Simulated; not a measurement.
# Fe_Si (+1) in a 108-atom cell of SiC (P6_3mc), part 2 of 2

One charge state (+1) of a substitutional impurity in SiC (P6_3mc), run in a cell of 108 host atoms with 1 Si taken out and 1 Fe put in.

Plane-wave PAW DFT, r2SCAN; relaxation and single points of a defect supercell at fixed charge in a uniform background.

So far: The structure; Relaxation, r2SCAN.

### 3. Single point

Level of this step: plane-wave PAW DFT, r2SCAN; single point of a charged defect supercell on the structure relaxed with r2SCAN; PAW set soft_1.

Defect states can disperse in a cell of this size, so the energy is taken again at a 2×2×2 shifted mesh, on the relaxed structure. This run also reports how far each state near the gap is spread, and the spin density at the nuclei.

The sampling is now a 2×2×2 shifted mesh.

qp1_M1.point/input.yaml

```yaml
crystal:
  checkpoint: "../qp1_M1.relax.run"
  host: checkpoint
total_charge: 1
basis:
  ecutwfc: 500
  xc_grid: 2
hamiltonian:
  xc: r2scan
  pseudopotentials: { kind: paw, paw: { folder: soft_1 } }
kpoints:
  mp_grid: { grid: [2, 2, 2], shift: [0.5, 0.5, 0.5] }
magnetization:
  spin_polarized: true
  initial_magnetization: 1
  spin_locking: { lock_magnetization: hard }
scf:
  occupations: { method: fermi_dirac, width: 0.01 }
  max_iter: 80
output:
  forces: true
  eigenvalues: true
  charged_corrections:
    epsilon: [7.09, 7.09, 7.35]
    static_epsilon: [10.43, 10.43, 10.95]
    defect_position: [0.666667, 0.666667, 0.499722]
  eigenstates: { localisation: true }
  populations: true
  efg: {}
checkpoint:
  read: "../qp1_M1.relax.run"
  write: "../qp1_M1.point.run"
  compress: false
  write_wavefunctions: false
  write_every: 100000
```

Command:

```bash
$ dft run input.yaml --threads 4 --pin off --max-ram 15073MiB --backend cpu --events-out ev --progress --plain --runs-dir out
```

Numbers of over 12 decimals in the logs are rounded to 6 here.

Output:

```text
[...]
crystal.checkpoint: the structure is that of <dir>, a `relax` run, at its step 7: its result, under r2scan at a charge of 1 e; 108 atoms read, 0 with a starting moment; crystal.structure_sha256 for this input is
[...]
Crystal: 108 atoms, lattice volume = 1116.095 Å³
Basis set: ecut = 500 eV, 28399 PW (Γ), exchange–correlation on 144×144×240 points (8 copies of the dense FFT grid, shifted against one another)
Bands: 330, of which v1, the nominal top of the filled ones, is band 222 counted from 1 (221 counted from 0)
Symmetry: 1 space group operations
[...]
k-points: 4 of 8 (time reversal used)
[...]
Stability of the state it starts from, as read at its close in the collinear treatment: not read, because the mixer in use, unlike msr1, does not test its closes by its own steps (another_mixer); its run was given moments
Starting moments: Σ|m| = 1 μB on 108 of 108 sites; this step starts from the density that it was given
[...]
SCF iter  12: F=-51985.013923 eV  HF=-51985.013923 eV  |F-HF|=1.03e-7  |Δ(HF+E_count)|=   2.38e-7  Δρ=2.19e-6 (↑2.14e-6 ↓2.19e-6)  dr2=5.86e-8  dr2_τ=1.10e-9  dr2_m=5.89e-10  M=1.000 μB ∫|m|=1.670 μB  ethr=2.26e-11  ⟨swp⟩=5.0  Hψ=9902  notcnv=0
SCF 1 converged in 12 iterations: F = -51985.013923 eV  dr2 = 5.86e-8
[...]
this state was not tested for a lower state beside it, because the mixer in use, unlike msr1, does not test its closes by its own steps (another_mixer; see scf.mixing.algorithm and scf.lower_state_search)
SCF converged after 12 iterations
Magnetization: 1.0000 μB (222.0000 up, 221.0000 down)
Absolute magnetization: 1.6756 μB (∫|ρ↑−ρ↓|, with the PAW one-centre terms)
[...]
Per-site moments (μB) at R_I (Å): [(-7.423071108707046e-6, 0.775331), (9.466458898187858e-5, 0.775414), (0.000129862, 0.775098), [... 105 left out ...]
Free energy (F): -51985.013923 eV
[...]
Internal energy: -51985.013923 eV  (E = F + TS)
E sigma→0 (E₀):  -51985.013923 eV
Fermi energy:    9.972509 (↑ 9.976618, ↓ 9.972509) eV
[...]
--- Forces (eV/Å), atoms counted from 1 ---
  atom   1  Si     0.04331277    -0.02296662     0.03991268
  atom   2  Si    -0.04319099     0.02568347     0.02160073
  [... 2 atoms left out ...]
  atom   5  Si    -0.16556455    -0.05099927    -0.08362155
  [... 23 atoms left out ...]
  atom  29  Si     0.11878547    -0.00043534     0.00618862
  [... 23 atoms left out ...]
  atom  53  Si    -0.03646884     0.17111164    -0.08319887
  [... 5 atoms left out ...]
  atom  59  C     -0.19768786    -0.14486127    -0.07008719
  [... 11 atoms left out ...]
  atom  71  C     -0.11716989     0.05740835    -0.03263348
  [... 17 atoms left out ...]
  atom  89  Si     0.05414971    -0.09580237     0.00065587
  [... 8 atoms left out ...]
  atom  98  Si    -0.07246428     0.02087666     0.02677684
  [... 2 atoms left out ...]
  atom 101  Fe     0.16953172    -0.08801524     0.10220787
  [... 2 atoms left out ...]
  atom 104  C      0.05647991    -0.05227037    -0.11783803
  [... 2 atoms left out ...]
  atom 107  C      0.03183256     0.23949336    -0.06024103
  [... 1 atom left out ...]
  max |Σ_I F_I| component: 6.74e-2 eV/Å
--- PAW observables at the nuclei: V_zz in 10²¹ V/m², potentials from the cell's mean, atoms counted from 1 ---
  [... 8 lines on atoms farther from the defect left out ...]
  atom   5  Si V_zz =    +1.691833   η = 0.4603   by run symmetry: allowed
            electrostatic potential = -1361.196138 V   contact ρ = 12851.005847 e/Å³   contact ρ_s (e/Å³): all electrons +0.209125, valence +0.201530
  [... 46 lines on atoms farther from the defect left out ...]
  atom  29  Si V_zz =    +1.124741   η = 0.7515   by run symmetry: allowed
[...]
atom  53  Si V_zz =    +1.698096   η = 0.4520   by run symmetry: allowed
[...]
atom  59  C  V_zz =    +1.367348   η = 0.3394   by run symmetry: allowed
[...]
atom  71  C  V_zz =    +1.308538   η = 0.2792   by run symmetry: allowed
[...]
atom  89  Si V_zz =    +1.131109   η = 0.7350   by run symmetry: allowed
[...]
atom  98  Si V_zz =    +1.360192   η = 0.2398   by run symmetry: allowed
[...]
atom 101  Fe V_zz =   +13.255332   η = 0.0666   by run symmetry: allowed
[...]
atom 104  C  V_zz =    +1.419776   η = 0.3545   by run symmetry: allowed
[...]
atom 107  C  V_zz =    +1.367798   η = 0.3388   by run symmetry: allowed
[...]
F Makov-Payne    = n/a  (the rows are of the electrons' constant alone; dft place-levels tells what screens the charge)
[...]
--- Band table (eV; the first three rows and the last of 8) ---
[...]
[... further k-points left out ...]
--- Löwdin populations: 108 sites ---
  site symbol       q [e]    m [muB]
     0     Si      2.9255     0.0000
     1     Si      2.9258     0.0003
  [... 2 atoms left out ...]
     4     Si      2.9564     0.0189
  [... 23 atoms left out ...]
    28     Si      2.9609     0.0051
  [... 23 atoms left out ...]
    52     Si      2.9564     0.0189
  [... 5 atoms left out ...]
    58      C      4.8537    -0.0611
  [... 11 atoms left out ...]
    70      C      4.8496    -0.0671
  [... 17 atoms left out ...]
    88     Si      2.9610     0.0052
  [... 8 atoms left out ...]
    97     Si      2.9405     0.0054
  [... 2 atoms left out ...]
   100     Fe     15.0104     1.1818
  [... 2 atoms left out ...]
   103      C      4.8660    -0.0583
  [... 2 atoms left out ...]
   106      C      4.8537    -0.0611
  [... 1 atom left out ...]
  spilling = 0.009787 (of n_electrons = 443.000000)
```

Wall time 8.8 min (4 threads of Arm Neoverse V2, shared host); peak memory 9.3 GiB; 33 min of CPU time.

The column dr2 measures how far the density is from self-consistency, as an energy; F and HF (Harris–Foulkes) agree once it is small.

Under r2SCAN at a 2×2×2 shifted mesh the largest force component on this structure is 0.24 eV/Å, so it isn't at rest in these settings.

States next to the filling edge at the first k-point, on the run's own zero (eigenstates.tsv). The participation number counts the atoms that a state is spread over, of 108; bands count from 0.

| spin | band | energy (eV) | occupation | participation | largest share on | share |
| --- | --- | --- | --- | --- | --- | --- |
| down | 215 | 8.772 | 1.00 | 68.8 | C82 | 0.03 |
| down | 216 | 8.895 | 1.00 | 73.5 | C7 | 0.03 |
| down | 217 | 8.946 | 1.00 | 71.2 | C94 | 0.03 |
| down | 218 | 9.033 | 1.00 | 64.9 | C19 | 0.03 |
| down | 219 | 9.159 | 1.00 | 70.8 | C12 | 0.03 |
| down | 220 | 9.594 | 1.00 | 2.5 | Fe101 | 0.63 |
| down | 221 | 10.403 | 0.00 | 2.0 | Fe101 | 0.70 |
| down | 222 | 10.848 | 0.00 | 4.6 | Fe101 | 0.44 |
| down | 223 | 11.031 | 0.00 | 5.4 | Fe101 | 0.40 |
| down | 224 | 11.465 | 0.00 | 4.1 | Fe101 | 0.48 |
| down | 225 | 12.395 | 0.00 | 99.9 | Si16 | 0.02 |
| up | 216 | 8.761 | 1.00 | 64.9 | C82 | 0.04 |
| up | 217 | 8.861 | 1.00 | 36.1 | Fe101 | 0.13 |
| up | 218 | 8.919 | 1.00 | 58.1 | Fe101 | 0.08 |
| up | 219 | 9.019 | 1.00 | 65.4 | C24 | 0.03 |
| up | 220 | 9.110 | 1.00 | 20.8 | Fe101 | 0.20 |
| up | 221 | 9.174 | 1.00 | 70.4 | Fe101 | 0.05 |
| up | 222 | 10.537 | 0.00 | 5.4 | Fe101 | 0.39 |
| up | 223 | 10.745 | 0.00 | 6.2 | Fe101 | 0.35 |
| up | 224 | 10.773 | 0.00 | 5.7 | Fe101 | 0.37 |
| up | 225 | 12.383 | 0.00 | 100.5 | Si16 | 0.02 |
| up | 226 | 12.445 | 0.00 | 93.0 | Si4 | 0.02 |

Under r2SCAN at the first k-point of a 2×2×2 shifted mesh, the highest filled state is spin down, spread over 3 of 108 atoms, and the lowest empty one, 0.81 eV above it, is spin down, spread over 2 of 108 atoms.

Löwdin populations of the atoms near the centre, and their excess over far atoms of the same element, which can also hold differences between inequivalent host sites (the log counts sites from 0):

| atom | distance from the centre (Å) | electrons | excess |
| --- | --- | --- | --- |
| Fe101 | 0.02 | 15.010 | - |
| C107 | 1.87 | 4.854 | -0.118 |
| C59 | 1.87 | 4.854 | -0.118 |
| C104 | 1.88 | 4.866 | -0.106 |
| C71 | 1.89 | 4.850 | -0.123 |
| Si29 | 3.08 | 2.961 | 0.026 |
| Si89 | 3.08 | 2.961 | 0.026 |
| Si5 | 3.08 | 2.956 | 0.021 |

The largest moments in the atoms' spheres: Fe101 1.04, C71 -0.04, C107 -0.04, C59 -0.04, C104 -0.03, C47 -0.01 μB.

Contact couplings A = (2/3) μ0 ge μB gN μN ρs / (2S h), for each element's most abundant magnetic isotope:

| atom | isotope | distance from the centre (Å) | contact spin density (e/Å³) | A (MHz) |
| --- | --- | --- | --- | --- |
| Si53 | 29Si | 3.08 | 0.210 | -27.6 |
| Si5 | 29Si | 3.08 | 0.209 | -27.5 |
| Si63 | 29Si | 3.09 | 0.195 | -25.6 |
| C71 | 13C | 1.89 | -0.134 | -22.4 |
| C107 | 13C | 1.87 | -0.127 | -21.1 |
| C59 | 13C | 1.87 | -0.126 | -21.1 |
| C104 | 13C | 1.88 | -0.119 | -19.9 |
| Si62 | 29Si | 3.10 | 0.109 | -14.4 |
| Fe101 | 57Fe | 0.02 | -0.322 | -6.9 |
| Si51 | 29Si | 3.10 | 0.0460 | -6.1 |

From the caveats of place-levels on the r2SCAN run of this state at a 2×2×2 shifted mesh, each cut to its opening words:

- charge +1 (1 μB): flagged: stability check not made

### 4. Summary of results

```yaml
charge: +1
total_moment: 1.00 μB, locked in the input
energy_gained_in_the_first_finished_relaxation_of_this_state_as_set_up: 3.53 eV, from the randomly displaced start
largest_displacement_from_the_ideal_sites: 0.04 Å
neighbours_of_fe101: C 1.87, C 1.88, C 1.88, C 1.88, Si 3.08, Si 3.08, Si 3.08, Si 3.08, Si 3.08, Si 3.09, Si 3.10, Si 3.10, Si 3.10, Si 3.10 Å
correction_by_place_levels_image_charge_and_alignment_r2scan: 0.19 eV
move_of_fe101_off_its_site: 0.02 Å
highest_filled_state_at_the_first_k_point: spin down, spread over 3 of 108 atoms
lowest_empty_state_at_the_first_k_point: 0.81 eV above it, spin down, spread over 2 of 108 atoms
largest_moment_in_an_atom_s_sphere: 1.04 μB on Fe101
```

At charge +1 the cell relaxes by 3.53 eV from its start (a figure that depends in part on that start) in its first finished relaxation; after the last one (r2SCAN) atoms stand up to 0.04 Å from the ideal sites; at the first k-point the highest filled state is spread over 3 of 108 atoms and the lowest empty one lies 0.81 eV above it. place-levels (r2SCAN) holds charge +1 at 1 μB, and puts (+1/0) at 0.44 eV above the valence top, with a gap of 2.37 eV. The energy fell by 3.526 eV from the randomly displaced start; against the sites as typed, Si65 ends farthest off, by 0.04 Å. Against a neutral run at the same places, place-levels reads the difference in charge as narrow (1.22 Å where it is widest against the cell, wide from 1.39 Å); the carrier so read can be that of either run. What this leaves open: r2SCAN makes the gap too small and tends to spread out bound carriers; force components of up to 0.24 eV/Å remain in a run at the final settings.

[Logs are printed without paths, hosts, clocks, repeated set-up lines and the standing remarks that a program may print on its own settings, such as how far it seeks lower states.]

[Hosts, paths, dates, database ids (printed as entryN), source tags and the programs' standing remarks are cut or masked in the printed files.]

[A defect's name tells the site on which it was built; relaxed atoms can leave that site.]

[For some hosts the program warned that the k-mesh of the response run may be too coarse for force constants and the static dielectric constant; such warnings are not shown here.]
